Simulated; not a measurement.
# The substitutional impurity I_O in Ga2O3 (R-3c) at charge +1, part 2 of 2

One charge state (+1) of a substitutional impurity in Ga2O3 (R-3c), run in a cell of 80 host atoms with 1 O taken out and 1 I put in.

Plane-wave PAW DFT, PBEsol; relaxation and single points of a defect supercell at fixed charge in a uniform background.

So far: The starting structure; Relaxing the atoms, PBEsol.

## (3) Single point on the relaxed structure

Level of this step: plane-wave PAW DFT, PBEsol; single point of a charged defect supercell on the structure relaxed with PBEsol; PAW set soft_1.

The relaxed structure is kept and the sampling changed to a 2×2×2 shifted mesh. This run also reports how far each state near the gap is spread.

The sampling is now a 2×2×2 shifted mesh.

The input, qp1.point/input.yaml:

```yaml
crystal:
  checkpoint: "../qp1.relax.run"
  host: checkpoint
total_charge: 1
basis:
  ecutwfc: 420
  xc_grid: 2
hamiltonian:
  xc: pbesol
  pseudopotentials: { kind: paw, paw: { folder: soft_1 }, xc_functional: pbe }
kpoints:
  mp_grid: { grid: [2, 2, 2], shift: [0.5, 0.5, 0.5] }
scf:
  occupations: { method: fermi_dirac, width: 0.01 }
  max_iter: 100
output:
  forces: true
  eigenvalues: true
  charged_corrections:
    epsilon: [4.48, 4.48, 4.34]
    static_epsilon: [13.08, 13.08, 18.82]
    defect_position: [0.625, 0.276392, 0.473608]
  eigenstates: { localisation: true }
  populations: true
  band_densities: [{ bands: [v1, v1] }, { bands: [c1, c1] }]
  write_density: true
  write_potential: true
  volumetric_format: npy
  elf: true
checkpoint:
  read: "../qp1.relax.run"
  write: "../qp1.point.run"
  compress: false
  write_wavefunctions: false
  write_every: 100000
```

Command:

```console
$ dft run input.yaml --threads 4 --pin off --max-ram 7536MiB --backend cpu --events-out ev --progress --plain --runs-dir out
```

Numbers of over 12 decimals in the logs are rounded to 6 here.

Log:

```text
[...]
crystal.checkpoint: the structure is that of <dir>, a `relax` run, at its step 6: its result, under pbesol at a charge of 1 e; 80 atoms read, 0 with a starting moment; crystal.structure_sha256 for this input is
[...]
Crystal: 80 atoms, lattice volume = 776.784 Å³
Basis set: ecut = 420 eV, 15215 PW (Γ), exchange–correlation on 144×144×144 points (8 copies of the dense FFT grid, shifted against one another)
Bands: 437, of which v1, the nominal top of the filled ones, is band 357 counted from 1 (356 counted from 0)
Symmetry: 1 space group operations
[...]
k-points: 4 of 8 (time reversal used)
[...]
Stability of the state it starts from, as read at its close in the unpolarized treatment: not read negative (Ritz values of 1 − χ₀K, real part plus size of imaginary part, from 1.0 to 1.4, by its mixing steps under no symmetry)
[...]
iter 1 solved again at ethr=7.28e-7 eV; its pass at ethr=3.10e-3 eV (dr2=5.20e-3 eV) is discarded
[...]
SCF iter   7: F=-153611.334062 eV  HF=-153611.334062 eV  |F-HF|=1.51e-8  |Δ(HF+E_count)|=   9.98e-9  Δρ=2.31e-6  dr2=3.73e-8  ethr=1.40e-11  ⟨swp⟩=9.8  Hψ=13369  notcnv=0
SCF 1 converged in 7 iterations: F = -153611.334062 eV  dr2 = 3.73e-8
[...]
SCF converged after 7 iterations
Free energy (F): -153611.334062 eV
[...]
Internal energy: -153611.334062 eV  (E = F + TS)
E sigma→0 (E₀):  -153611.334062 eV
Fermi energy:    11.408272 eV
[...]
--- Forces (eV/Å), atoms counted from 1 ---
  atom   1  Ga    -0.00479542    -0.00746863    -0.02058210
  atom   2  Ga     0.00693576    -0.00169583     0.01214874
  [... 12 atoms left out ...]
  atom  15  O     -0.02828985     0.01760717    -0.00825773
  [... 3 atoms left out ...]
  atom  19  O      0.02777203     0.04108335     0.01521098
  [... 22 atoms left out ...]
  atom  42  Ga     0.00774161    -0.00074161     0.02344806
  [... 3 atoms left out ...]
  atom  46  O      0.04155978     0.00163027    -0.00538610
  [... 1 atom left out ...]
  atom  48  I      0.02656189    -0.05023563    -0.00077256
  [... 4 atoms left out ...]
  atom  53  Ga    -0.00803257     0.01023585    -0.00997901
  atom  54  Ga    -0.00489383     0.01128852     0.01070928
  atom  55  O     -0.00083476     0.03441517     0.00735326
  [... 24 atoms left out ...]
  atom  80  O     -0.04920072    -0.00392645    -0.01432162
  max |Σ_I F_I| component: 1.26e-5 eV/Å
[...]
F Makov-Payne    = n/a  (the rows are of the electrons' constant alone; dft place-levels tells what screens the charge)
[...]
--- Band table (eV) ---
[...]
[... further k-points left out ...]
--- Löwdin populations: 80 sites ---
  site symbol       q [e]
     0     Ga     12.1584
     1     Ga     11.9680
  [... 12 atoms left out ...]
    14      O      6.6568
  [... 3 atoms left out ...]
    18      O      6.6598
  [... 22 atoms left out ...]
    41     Ga     12.1584
  [... 3 atoms left out ...]
    45      O      6.6414
  [... 1 atom left out ...]
    47      I     16.1860
  [... 4 atoms left out ...]
    52     Ga     12.1141
    53     Ga     12.1140
    54      O      6.6570
  [... 24 atoms left out ...]
    79      O      6.6599
  spilling = 0.002550 (of n_electrons = 714.000000)
--- Band densities, each state counted as filled ---
  window                                       electrons  max residual (eV)  cut levels
  bands: [v1, v1]                               2.000000             2.7e-9           0
  bands: [c1, c1]                               2.000000             8.9e-5           0
```

It took 1.7 min on 4 threads of Intel Xeon Platinum 8259CL at 2.50GHz (Skylake/Cascade Lake), shared host; peak memory 4.9 GiB; 6.6 min of CPU time.

Under PBEsol at a 2×2×2 shifted mesh the largest force component on this structure is 0.05 eV/Å.

From eigenstates.tsv, first k-point; energies on the run's zero. The participation number counts the atoms that a state is spread over, of 80; bands count from 0.

```tsv
spin	band	energy (eV)	occupation	participation	largest share on	share
both	351	9.251	2.00	38.4	O37	0.05
both	352	9.279	2.00	27.6	O55	0.10
both	353	9.289	2.00	24.1	O19	0.10
both	354	9.731	2.00	12.9	I48	0.22
both	355	10.065	2.00	9.9	I48	0.26
both	356	10.122	2.00	9.2	I48	0.28
both	357	12.670	0.00	78.6	Ga12	0.02
both	358	14.442	0.00	76.5	Ga42	0.02
both	359	14.704	0.00	15.9	Ga53	0.13
both	360	15.100	0.00	20.8	Ga42	0.11
both	361	15.433	0.00	54.5	Ga54	0.05
```

Under PBEsol at the first k-point of a 2×2×2 shifted mesh, the highest filled state is spread over 9 of 80 atoms, and the lowest empty one, 2.55 eV above it, is spread over 79 of 80 atoms.

Löwdin populations of the atoms near the centre, and their excess over far atoms of the same element, which can also hold differences between inequivalent host sites (the log counts sites from 0):

```tsv
atom	distance from the centre (Å)	electrons	excess
I48	0.19	16.186	-
Ga53	2.35	12.114	0.147
Ga54	2.36	12.114	0.147
Ga1	2.47	12.158	0.192
Ga42	2.47	12.158	0.192
O80	2.67	6.660	0.018
O19	2.67	6.660	0.018
O15	2.84	6.657	0.015
```

Smooth density of the highest filled band in the ac plane at fractional y = 0.276, through the centre, with atoms of Ga and O and I within 0.45 Å of it.

Ten even steps from '0' (0.00 Å⁻³) to '9' (0.19 Å⁻³), each cell a mean:
```
000000000000000000110000000000
000000000000000000010000000000
000000000000000000000000000000
000000000000000000000000000000
000000000000000000000000000000
000000000000000000000000000000
000000000000000000000000000000
000000000000000000000000000000
000000000000000001000000000000
000000000000000012321000000000
000000000011000002464100000000
001120000112100210266410120100
002432000000100245764420010000
000110000000000147980021000000
000000000000000013662000000000
000000000000000000233200000000
000000000000000000001100000000
000000000000000000000000000000
000000000000000000000000000000
000000000000000000000000000000
000000000000000000000000000000
000000000000000000000000000000
000000000000000000000000000000
000000000000000000110000000000
```
Columns run along a (10.7 Å), rows up along c (10.7 Å). Atoms in or near the plane, at fractional coordinates: Ga at (0.32, 0.32), O at (0.13, 0.48), Ga at (0.33, 0.82), O at (0.13, 0.97), O at (0.87, 0.03), I at (0.63, 0.46), Ga at (0.82, 0.83), O at (0.89, 0.53), O at (0.63, 0.98).

Smooth density of the lowest empty band in the ac plane at fractional y = 0.276, through the centre, with atoms of Ga and O and I within 0.45 Å of it.

Values in units of 1e-2 Å⁻³, 13 rows by 16 columns, each cell a mean:
```
0.2 0.9 2.4 0.3 0.3 0.3 0.3 0.1 0.1 0.7 2.2 0.3 0.3 0.2 0.3 0.1
0.1 0.1 0.1 0.2 0.6 0.5 0.4 0.1 0.1 0.1 0.1 0.1 0.5 0.3 0.3 0.1
0.1 0.1 0.1 0.2 0.5 0.5 0.7 0.4 0.1 0.1 0.1 0.2 0.4 0.4 0.5 0.2
0.1 0.1 0.2 0.2 0.2 0.3 0.4 0.3 0.1 0.1 0.2 0.3 0.2 0.3 0.3 0.2
0.1 0.2 0.3 0.2 0.1 0.1 0.1 0.0 0.0 0.1 0.3 0.4 0.2 0.1 0.1 0.1
0.1 0.2 0.2 0.2 0.1 0.2 0.0 0.0 0.2 0.3 0.2 0.2 0.1 0.4 0.1 0.1
0.1 1.5 1.7 0.1 0.1 0.6 0.3 0.0 0.2 0.4 0.3 0.2 0.0 0.5 0.6 0.1
0.1 0.2 1.1 0.2 0.4 0.4 0.1 0.0 0.0 0.3 0.2 0.3 0.2 0.3 0.2 0.1
0.1 0.1 0.1 0.1 0.5 0.1 0.5 0.2 0.0 0.0 0.1 0.2 0.2 0.6 0.7 0.4
0.1 0.1 0.1 0.2 0.3 0.4 0.5 0.3 0.1 0.1 0.1 0.1 0.1 0.4 0.5 0.6
0.4 0.2 0.2 0.2 0.2 0.2 0.2 0.2 0.2 0.3 0.5 0.3 0.1 0.1 0.3 0.4
0.1 0.2 0.4 0.4 0.1 0.1 0.1 0.1 0.1 0.2 0.6 0.5 0.1 0.1 0.1 0.2
0.1 1.2 0.6 0.2 0.1 0.6 0.3 0.2 0.1 1.0 0.6 0.2 0.1 1.0 0.3 0.2
```
Columns run along a (10.7 Å), rows up along c (10.7 Å). Atoms in or near the plane, at fractional coordinates: Ga at (0.32, 0.32), O at (0.13, 0.48), Ga at (0.33, 0.82), O at (0.13, 0.97), O at (0.87, 0.03), I at (0.63, 0.46), Ga at (0.82, 0.83), O at (0.89, 0.53), O at (0.63, 0.98).

Valence density in the ac plane at fractional y = 0.276, through the centre, with atoms of Ga and O and I within 0.45 Å of it. It is the smooth field of the valence electrons, not physical close to the nuclei.

Values in units of 1e0 e/Å³, 13 rows by 16 columns, each cell a mean:
```
0.3 2.5 5.2 1.1 0.3 0.8 1.4 0.4 0.3 2.5 5.1 1.1 0.4 0.9 1.2 0.4
0.1 0.2 0.6 0.6 1.2 4.2 0.7 0.2 0.2 0.2 0.6 0.6 1.5 5.1 0.7 0.2
0.5 0.3 0.1 0.1 0.4 4.2 1.9 0.3 0.5 0.4 0.1 0.1 0.3 3.5 1.5 0.3
0.4 0.6 0.3 0.1 0.0 0.2 0.3 0.2 0.3 0.7 0.4 0.1 0.1 0.1 0.3 0.2
0.1 0.3 0.5 0.2 0.1 0.1 0.1 0.1 0.2 0.3 0.4 0.3 0.2 0.1 0.1 0.1
0.4 0.9 0.5 0.3 0.7 1.1 0.3 0.2 0.5 1.0 0.6 0.3 0.4 1.3 0.6 0.2
0.5 4.0 4.5 0.6 0.5 2.2 1.4 0.3 0.7 6.7 7.5 1.0 0.3 1.5 2.1 0.5
0.2 0.7 2.5 1.1 0.8 1.0 0.5 0.2 0.2 1.9 6.9 2.6 0.5 0.3 0.5 0.3
0.2 0.2 0.1 0.2 1.4 8.1 1.3 0.2 0.2 0.2 0.4 0.5 0.4 0.8 1.6 0.3
0.4 0.7 0.3 0.1 0.1 0.9 0.8 0.3 0.4 0.5 0.2 0.1 0.1 0.4 2.0 0.9
0.2 0.5 0.5 0.2 0.1 0.1 0.1 0.1 0.2 0.5 0.4 0.1 0.1 0.1 0.2 0.3
0.2 0.3 0.3 0.3 0.3 0.3 0.1 0.1 0.2 0.3 0.4 0.3 0.4 0.5 0.1 0.1
0.5 2.6 1.8 0.3 0.4 1.9 1.3 0.3 0.5 2.7 1.8 0.3 0.6 2.5 1.4 0.2
```
Columns run along a (10.7 Å), rows up along c (10.7 Å). Atoms in or near the plane, at fractional coordinates: Ga at (0.32, 0.32), O at (0.13, 0.48), Ga at (0.33, 0.82), O at (0.13, 0.97), O at (0.87, 0.03), I at (0.63, 0.46), Ga at (0.82, 0.83), O at (0.89, 0.53), O at (0.63, 0.98).

From the caveats of place-levels on the PBEsol run of this state at a 2×2×2 shifted mesh, each cut to its opening words:

- charge +1: it parts from the run at its places by a charge that spreads by about 4 Å along one vector (1.4 Å or more is wide), by its potential at epsilon [4.48, 4.48, [...]

## (4) What came out

| Property | Result |
| --- | --- |
| charge | +1 |
| total moment | none, the run has no spin polarisation |
| energy gained in the first finished relaxation of this state as set up | 13.91 eV, from the randomly displaced start |
| largest displacement from the ideal sites | 0.55 Å |
| neighbours of I48 | Ga 2.38, Ga 2.38, Ga 2.49, Ga 2.49, O 2.83, O 2.83, O 2.84, O 2.84, O 2.88, O 2.88 Å |
| move of I48 off its site | 0.19 Å |
| highest filled state at the first k-point | spread over 9 of 80 atoms |
| lowest empty state at the first k-point | 2.55 eV above it, spread over 79 of 80 atoms |

What this shows: At charge +1 the cell relaxes by 13.91 eV from its start (a figure that depends in part on that start) in its first finished relaxation; after the last one (PBEsol) atoms stand up to 0.55 Å from the ideal sites; at the first k-point the highest filled state is spread over 9 of 80 atoms and the lowest empty one lies 2.55 eV above it. place-levels (PBEsol) holds charge +1 at 0 μB, and puts (+1/0) at 2.71 eV (with band filling) above the valence top, with a gap of 2.70 eV. The energy fell by 13.913 eV from the randomly displaced start; against the sites as typed, Ga42 ends farthest off, by 0.55 Å, once the mean shift is taken out. Against a neutral run at the same places, place-levels reads the difference in charge as wide (3.98 Å where it is widest against the cell, wide from 1.43 Å); the carrier so read can be that of either run. What this leaves open: PBEsol makes the gap too small and tends to spread out bound carriers; spin–orbit coupling, which can matter with heavy atoms, is left out.

[Logs are printed without paths, hosts, clocks, repeated set-up lines and the standing remarks that a program may print on its own settings, such as how far it seeks lower states.]

[Hosts, paths, dates, database ids (printed as entryN), source tags and the programs' standing remarks are cut or masked in the printed files.]

[A defect's name tells the site on which it was built; relaxed atoms can leave that site.]

[For some hosts the program warned that the k-mesh of the response run may be too coarse for force constants and the static dielectric constant; such warnings are not shown here.]
